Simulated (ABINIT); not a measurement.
# A GW chain in ABINIT: CsBH4 (F-43m)

Aim: the G0W0 gap of CsBH4 (F-43m) on PBEsol with spin-orbit coupling, step by step.

Main program and level: ABINIT 10.8.3; PBEsol and many-body steps on it, plane waves.

**1. Set-up**

Symmetry: F-43m, No. 216, cubic system. Conventional cell: a = 7.332 Å, b = 7.332 Å, c = 7.332 Å, α = 90.00°, β = 90.00°, γ = 90.00°. Cs has 12 H at 3.12 Å and 6 B at 3.67 Å nearest. B has 4 H at 1.23 Å and 6 Cs at 3.67 Å nearest. Nearest to H lie 1 B at 1.23 Å and 3 H at 2.00 Å and 3 Cs at 3.12 Å. Farther neighbours are not listed.

The cell and positions are those that the Materials Project relaxed with its own functionals (PBE, PBE+U or r2SCAN), kept fixed.

**2. Ground state**

This step: ABINIT 10.8.3; DFT, PBEsol with spin-orbit coupling, plane waves, norm-conserving pseudopotentials.

The ground-state density comes first.

File run.abi:

```
acell 3*1.0 Angstrom
rprim 
  0.000000000000 3.665985860000 3.665985860000
  3.665985860000 0.000000000000 3.665985860000
  3.665985860000 3.665985860000 0.000000000000
ntypat 3
znucl 55 5 1
natom 6
typat 1 2 3 3 3 3
xred 
  0.000000000000 0.000000000000 0.000000000000
  0.500000000000 0.500000000000 0.500000000000
  0.596621622500 0.596621622500 0.596621622500
  0.210135132500 0.596621622500 0.596621622500
  0.596621622500 0.596621622500 0.210135132500
  0.596621622500 0.210135132500 0.596621622500
pp_dirpath "pseudos"
pseudos "Cs.upf, B.upf, H.upf"
ecut 34
nspinor 2
ngkpt 4 4 4
nshiftk 1
shiftk 0 0 0
kptopt 1
chksymbreak 0
nband 30
occopt 1
tolvrs 1e-10
nstep 60
prtwf 0
optforces 0
optstress 0
indata_prefix "in"
outdata_prefix "out"
tmpdata_prefix "tmp"
```

Started as:

```sh
$ OMP_NUM_THREADS=1 mpirun -n 4 abinit run.abi > log
```

Numbers of over 12 decimals in the logs are rounded to 6 here.

The log of the run:

```text
.Version 10.8.3 of ABINIT. v10.8.2 released Aug 2026.

 Symmetries : space group F-4 3 m (#216); Bravais cF (face-center cubic)
================================================================================
 Values of the parameters that define the memory need of the present run
     intxc =       0    ionmov =       0      iscf =       7    lmnmax =      24
     lnmax =      24     mgfft =      54  mpssoang =       7    mqgrid =    3001
     natom =       6  nloc_mem =       1    nspden =       1   nspinor =       2
    nsppol =       1      nsym =      24    n1xccc =    2501    ntypat =       3
    occopt =       1   xclevel =       2
-    mband =          30        mffmem =           1         mkmem =           2
       mpw =        6346          nfft =      157464          nkpt =           8
================================================================================
  Rough estimation (10% accuracy) of disk space for files :
================================================================================

--------------------------------------------------------------------------------
------------- Echo of variables that govern the present computation ------------
--------------------------------------------------------------------------------
 -outvars: echo values of preprocessed input variables --------
            acell      1.8897261259E+00  1.8897261259E+00  1.8897261259E+00 Bohr

      chksymbreak           0
             ecut      3.40000000E+01 Hartree
-          fftalg         312

              ixc     -116133
              kpt      0.00000000E+00  0.00000000E+00  0.00000000E+00
                       2.50000000E-01  0.00000000E+00  0.00000000E+00
                       5.00000000E-01  0.00000000E+00  0.00000000E+00
                       2.50000000E-01  2.50000000E-01  0.00000000E+00
                       5.00000000E-01  2.50000000E-01  0.00000000E+00
                      -2.50000000E-01  2.50000000E-01  0.00000000E+00
                       5.00000000E-01  5.00000000E-01  0.00000000E+00
                      -2.50000000E-01  5.00000000E-01  2.50000000E-01
         kptrlatt        4    0    0      0    4    0      0    0    4
          kptrlen      3.91890415E+01
P           mkmem           2
            natom           6
            nband          30
            ngfft          54      54      54
             nkpt           8
          nspinor           2
            nstep          60
             nsym          24
           ntypat           3
              occ      1.000000  1.000000  1.000000  1.000000  1.000000  1.000000
                       1.000000  1.000000  1.000000  1.000000  1.000000  1.000000
                       1.000000  1.000000  1.000000  1.000000  0.000000  0.000000
                       0.000000  0.000000  0.000000  0.000000  0.000000  0.000000
                       0.000000  0.000000  0.000000  0.000000  0.000000  0.000000
        optforces           0
        optstress           0
            prtwf           0
            rprim      0.0000000000E+00  3.6659858600E+00  3.6659858600E+00
                       3.6659858600E+00  0.0000000000E+00  3.6659858600E+00
                       3.6659858600E+00  3.6659858600E+00  0.0000000000E+00
          spgroup         216

           tolvrs      1.00000000E-10

             xred      0.0000000000E+00  0.0000000000E+00  0.0000000000E+00
                       5.0000000000E-01  5.0000000000E-01  5.0000000000E-01
[...]
znucl       55.00000    5.00000    1.00000

================================================================================

 chkinp: Checking input parameters for consistency.

================================================================================
== DATASET  1 ==================================================================
-   mpi_nproc: 4, omp_nthreads: 1 (-1 if OMP is not activated)

--- !DatasetInfo
iteration_state: {dtset: 1, }
dimensions: {natom: 6, nkpt: 8, mband: 30, nsppol: 1, nspinor: 2, nspden: 1, mpw: 6346, }
cutoff_energies: {ecut:  34.0, pawecutdg:  -1.0, }
electrons: {nelect:   1.60000000E+01, charge:   0.00000000E+00, occopt:   1.00000000E+00, tsmear:   1.00000000E-02, }

 Real(R)+Recip(G) space primitive vectors, cartesian coordinates (Bohr,Bohr^-1):
 R(1)=  0.0000000  6.9277093  6.9277093  G(1)= -0.0721739  0.0721739  0.0721739
 R(2)=  6.9277093  0.0000000  6.9277093  G(2)=  0.0721739 -0.0721739  0.0721739
 R(3)=  6.9277093  6.9277093  0.0000000  G(3)=  0.0721739  0.0721739 -0.0721739
 Unit cell volume ucvol=  6.6496526E+02 bohr^3
 Angles (23,13,12)=  6.00000000E+01  6.00000000E+01  6.00000000E+01 degrees

 getcut: wavevector=  0.0000  0.0000  0.0000  ngfft=  54  54  54
         ecut(hartree)=     34.000   => boxcut(ratio)=   2.10055

--- Pseudopotential description ------------------------------------------------
- Cs Generated using ONCVPSP code by D. R. Hamann
- 55.00000   9.00000  180509                  znucl, zion, pspdat
12 -116133 3 -1 2384                          pspcod,pspxc,lmax,lloc,mmax
     nproj     2     4     4     2
     spin-orbit psp
        nprojso     4     4     4
  pspatm : epsatm=   22.12317220
         --- l  ekb(1:nproj) -->
[...]
1    6.294918    0.798812    0.024117    0.000128
             2    3.781903    0.916274    0.004041    0.000060
[...]
nproj     2     2     0     0
     spin-orbit psp
        nprojso     3     0     0
  pspatm : epsatm=    3.20236321
         --- l  ekb(1:nproj) -->
[...]
spin-orbit 1    0.003221    0.000632   -0.000043
 pspatm: atomic psp has been read  and splines computed

- H Generated using ONCVPSP code by D. R. Hamann
-  1.00000   1.00000  180509                  znucl, zion, pspdat
12 -116133 1 -1 1180                          pspcod,pspxc,lmax,lloc,mmax
     nproj     2     2     0     0
     spin-orbit psp
        nprojso     2     0     0
  pspatm : epsatm=    0.35588979
         --- l  ekb(1:nproj) -->
[...]
spin-orbit 1    0.000425   -0.000168
 pspatm: atomic psp has been read  and splines computed

   4.27985513E+02                                ecore*ucvol(ha*bohr**3)
--------------------------------------------------------------------------------

_setup2: Arith. and geom. avg. npw (full set) are    6291.078    6291.044

================================================================================

--- !BeginCycle
iteration_state: {dtset: 1, }
solver: {iscf: 7, nstep: 60, nline: 4, wfoptalg: 0, }
tolerances: {tolvrs: 1.00E-10, }

     iter   Etot(hartree)      deltaE(h)  residm     vres2
 ETOT  1  -28.558508468523    -2.856E+01 2.711E-02 1.871E+03
 ETOT  2  -28.700891619317    -1.424E-01 4.228E-02 5.218E+01
 ETOT  3  -28.706401074282    -5.509E-03 1.708E-03 1.824E+01
 ETOT  4  -28.707513938350    -1.113E-03 2.406E-03 1.546E-01
 ETOT  5  -28.707529003417    -1.507E-05 4.043E-04 2.369E-02
 ETOT  6  -28.707530655572    -1.652E-06 7.373E-04 2.697E-03
 ETOT  7  -28.707530797011    -1.414E-07 1.097E-04 9.904E-04
 ETOT  8  -28.707530855788    -5.878E-08 2.346E-04 4.930E-05
 ETOT  9  -28.707530858696    -2.908E-09 9.922E-05 5.872E-07
 ETOT 10  -28.707530858880    -1.837E-10 2.080E-04 4.818E-07
 ETOT 11  -28.707530858961    -8.130E-11 8.622E-05 9.330E-09
 ETOT 12  -28.707530858965    -3.709E-12 1.676E-04 1.390E-09
 ETOT 13  -28.707530858965    -3.908E-13 6.643E-05 4.022E-10
 ETOT 14  -28.707530858964     9.308E-13 1.222E-04 5.230E-12

 At SCF step   14       vres2   =  5.23E-12 < tolvrs=  1.00E-10 =>converged.

--- !ResultsGS
iteration_state: {dtset: 1, }
comment   : Summary of ground state results
lattice_vectors:
- [  0.0000000,   6.9277093,   6.9277093, ]
- [  6.9277093,   0.0000000,   6.9277093, ]
- [  6.9277093,   6.9277093,   0.0000000, ]
lattice_lengths: [   9.79726,    9.79726,    9.79726, ]
lattice_angles: [ 60.000,  60.000,  60.000, ] # degrees, (23, 13, 12)
lattice_volume:   6.6496526E+02
convergence: {deltae:  9.308E-13, res2:  5.230E-12, residm:  1.222E-04, diffor:  0.000E+00, }
etotal    :  -2.87075309E+01
entropy   :   0.00000000E+00
fermie    :  -6.39393575E-02
cartesian_stress_tensor: null
pressure_GPa: null
xred      :
- [  0.0000E+00,   0.0000E+00,   0.0000E+00, Cs]
- [  5.0000E-01,   5.0000E-01,   5.0000E-01,  B]
- [  5.9662E-01,   5.9662E-01,   5.9662E-01,  H]
- [  2.1014E-01,   5.9662E-01,   5.9662E-01,  H]
- [  5.9662E-01,   5.9662E-01,   2.1014E-01,  H]
- [  5.9662E-01,   2.1014E-01,   5.9662E-01,  H]
cartesian_forces: null
force_length_stats: {min: null, max: null, mean: null, }

 Integrated electronic density in atomic spheres:
 ------------------------------------------------
 Atom  Sphere_radius  Integrated_density
[...]
================================================================================

 ----iterations are completed or convergence reached----

 Mean square residual over all n,k,spin=   14.757E-07; max=  12.220E-05
 reduced coordinates (array xred) for    6 atoms
[...]
0.500000000000      0.500000000000      0.500000000000
       0.596621622500      0.596621622500      0.596621622500
       0.210135132500      0.596621622500      0.596621622500
       0.596621622500      0.596621622500      0.210135132500
       0.596621622500      0.210135132500      0.596621622500
 rms dE/dt=  0.0000E+00; max dE/dt=  0.0000E+00; dE/dt below (all hartree)
    1       0.000000000000      0.000000000000      0.000000000000
    2       0.000000000000      0.000000000000      0.000000000000
    3       0.000000000000      0.000000000000      0.000000000000
    4       0.000000000000      0.000000000000      0.000000000000
    5       0.000000000000      0.000000000000      0.000000000000
    6       0.000000000000      0.000000000000      0.000000000000

 cartesian coordinates (angstrom) at end:
    1      0.000000     0.000000     0.000000
    2      3.665986     3.665986     3.665986
    3      4.374413     4.374413     4.374413
    4      4.374413     2.957559     2.957559
    5      2.957559     2.957559     4.374413
    6      2.957559     4.374413     2.957559
 length scales=  1.889726125908  1.889726125908  1.889726125908 bohr
              =  1.000000000000  1.000000000000  1.000000000000 angstroms
 prteigrs : about to open file out_EIG
 Fermi (or HOMO) energy (hartree) =  -0.06394   Average Vxc (hartree)=  -0.26724
 Eigenvalues (hartree) for nkpt=   8  k points:
 kpt#   1, nband= 30, wtk=  0.01563, kpt=  0.0000  0.0000  0.0000 (reduced coord)
  -0.74712   -0.74712   -0.30262   -0.30262   -0.26532   -0.26532   -0.24235   -0.24235
  -0.24235   -0.24235   -0.06739   -0.06739   -0.06619   -0.06619   -0.06619   -0.06619
   0.15284    0.15284    0.18723    0.18723    0.18723    0.18723    0.18815    0.18815
   0.23148    0.23148    0.23148    0.23148    0.29096    0.29096
 prteigrs : prtvol=0 or 1, do not print more k-points.

--- !EnergyTerms
iteration_state     : {dtset: 1, }
comment             : Components of total free energy in Hartree
kinetic             :  9.47073289580997E+00
hartree             :  4.98419488749397E+00
xc                  : -9.46620356283895E+00
Ewald energy        : -1.87394809583916E+01
psp_core            :  6.43620864871272E-01
local_psp           : -1.85767033552926E+01
non_local_psp       :  2.97630836938373E+00
total_energy        : -2.87075308589642E+01
total_energy_eV     : -7.81171710371692E+02
band_energy         : -4.05675384674510E+00

== END DATASET(S) ==============================================================
================================================================================

 -outvars: echo values of variables after computation  --------
           etotal     -2.8707530859E+01
            nband          30
             nkpt           8
          spgroup         216
 [... the other variables as echoed above ...]

 Calculation completed.
```

Elapsed: 62 s, on 4 MPI ranks of Arm Neoverse V2, shared host; peak memory 0.51 GiB; 4.1 min of CPU time.

This step gave:

```yaml
total_energy: -781.1717 eV
gap: 5.510 eV
k_of_the_valence_top: -0.25, 0.5, 0.25
k_of_the_conduction_bottom: 0.5, 0.5, 0
least_direct_gap: 5.518 eV
```

The gap is indirect, with the least direct gap 0.008 eV higher.

(Continued in part 2 of 3.)

[Paths, hosts, dates, memory and timing lines, banners, echoed tables and standing remarks are left out of the program output.]

[Logs are printed without paths, hosts, clocks, repeated set-up lines and the standing remarks that a program may print on its own settings, such as how far it seeks lower states.]

[Runs of the session that timed out or met a known fault of the program may be left out.]

[Hosts, paths, dates, database ids (printed as entryN), source tags and the programs' standing remarks are cut or masked in the printed files.]

[G0W0 gaps are taken among the corrected bands and points alone; a level outside them can change the order at an edge.]

[Where the unnamed code stands beside ABINIT at settings called matched, ABINIT's density can come from a denser mesh and the files from another edition; pairs whose starting gaps differed by over 0.03 eV were left out, so agreement reads better than it is.]
